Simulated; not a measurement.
# Direct or indirect: AgI (F-43m)

Space group F-43m (No. 216). a = 6.473 Å, b = 6.473 Å, c = 6.473 Å, α = 90.00°, β = 90.00°, γ = 90.00°
| atom | site | symmetry | x | y | z |
| --- | --- | --- | --- | --- | --- |
| I | 4c | -43m | 0.2500 | 0.2500 | 0.2500 |
| Ag | 4a | -43m | 0.0000 | 0.0000 | 0.0000 |

Method: PBE, independent particles, without spin-orbit coupling, line width 0.1 eV (Gaussian). The band structure gives a fundamental gap of 1.34 eV. The spectrum of vertical transitions near the edge:

```json
{"E (eV)": "0.84", "Im ε, E ∥ xyz": "0.00"}
{"E (eV)": "0.96", "Im ε, E ∥ xyz": "0.00"}
{"E (eV)": "1.08", "Im ε, E ∥ xyz": "0.00"}
{"E (eV)": "1.20", "Im ε, E ∥ xyz": "0.01"}
{"E (eV)": "1.32", "Im ε, E ∥ xyz": "0.17"}
{"E (eV)": "1.44", "Im ε, E ∥ xyz": "0.55"}
{"E (eV)": "1.56", "Im ε, E ∥ xyz": "0.80"}
{"E (eV)": "1.68", "Im ε, E ∥ xyz": "0.94"}
{"E (eV)": "1.80", "Im ε, E ∥ xyz": "1.03"}
{"E (eV)": "1.92", "Im ε, E ∥ xyz": "1.09"}
{"E (eV)": "2.04", "Im ε, E ∥ xyz": "1.16"}
{"E (eV)": "2.16", "Im ε, E ∥ xyz": "1.21"}
{"E (eV)": "2.28", "Im ε, E ∥ xyz": "1.27"}
{"E (eV)": "2.40", "Im ε, E ∥ xyz": "1.33"}
{"E (eV)": "2.52", "Im ε, E ∥ xyz": "1.41"}
{"E (eV)": "2.64", "Im ε, E ∥ xyz": "1.49"}
```

**Question.** Is the gap direct or indirect, and about where do vertical transitions set in?

**Answer.** Direct: the band path has its least direct gap at the fundamental one, 1.34 eV, and the curves rise from there. Lines are broadened by 0.1 eV, which spreads the edge.

Run times and hardware (PBE, AgI, 2 atoms, k-mesh 6×6×6, cutoff 420 eV), all on 4 threads of Intel Xeon Platinum 8259CL at 2.50GHz (Skylake/Cascade Lake), shared host:

| run | dense mesh | wall time |
| --- | --- | --- |
| SCF and bands | – | 3.3 s |
| SCF and optical response | 10×10×10 | 28 s |

[Logs are printed without paths, hosts, clocks, repeated set-up lines and the standing remarks that a program may print on its own settings, such as how far it seeks lower states.]
